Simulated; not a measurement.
Records of electronic-structure calculations.

**CdSe (P6_3mc) as a reference phase**

The structure is hexagonal, space group P6_3mc (No. 186). Conventional cell: a = 4.340 Å, b = 4.340 Å, c = 7.078 Å, α = 90.00°, β = 90.00°, γ = 120.00°. Cd has 4 Se at 2.66 Å nearest. Nearest to Se lie 4 Cd at 2.66 Å. Farther neighbours and most contacts between anions are not listed.

```xyz
4
Lattice="4.3402 0.0000 0.0000 -2.1701 3.7588 0.0000 0.0000 0.0000 7.0778" Properties=species:S:1:pos:R:3 pbc="T T T"
Cd    2.1701    1.2529    3.5387
Cd    0.0000    2.5058    7.0776
Se    2.1701    1.2529    6.1994
Se    0.0000    2.5058    2.6605
```

* method: plane-wave PAW DFT, r2SCAN; relaxation of a reference phase for chemical potentials; PAW set soft_1
* program: unnamed code
* settings: cutoff 500 eV, 7×7×4 k-mesh, smearing width 0.01 eV, PAW set soft 1
* cost: 1 run, 12 s in all on 4 threads of Intel Xeon Platinum 8488C (Sapphire Rapids), shared host (the runs of this entry)
* formation energy from Cd (hcp) and Se (trigonal (grey) selenium): -0.759 eV/atom
* volume per atom, start and end: 28.99 and 28.87 Å³
* cell vectors at the end, lengths: 4.340, 4.340, 7.078 Å

The cell shrank by 0.4 % in volume. The energy per atom is on the program's own zero and has a meaning only in differences between runs alike.

[Logs are printed without paths, hosts, clocks, repeated set-up lines and the standing remarks that a program may print on its own settings, such as how far it seeks lower states.]

[Hosts, paths, dates, database ids (printed as entryN), source tags and the programs' standing remarks are cut or masked in the printed files.]
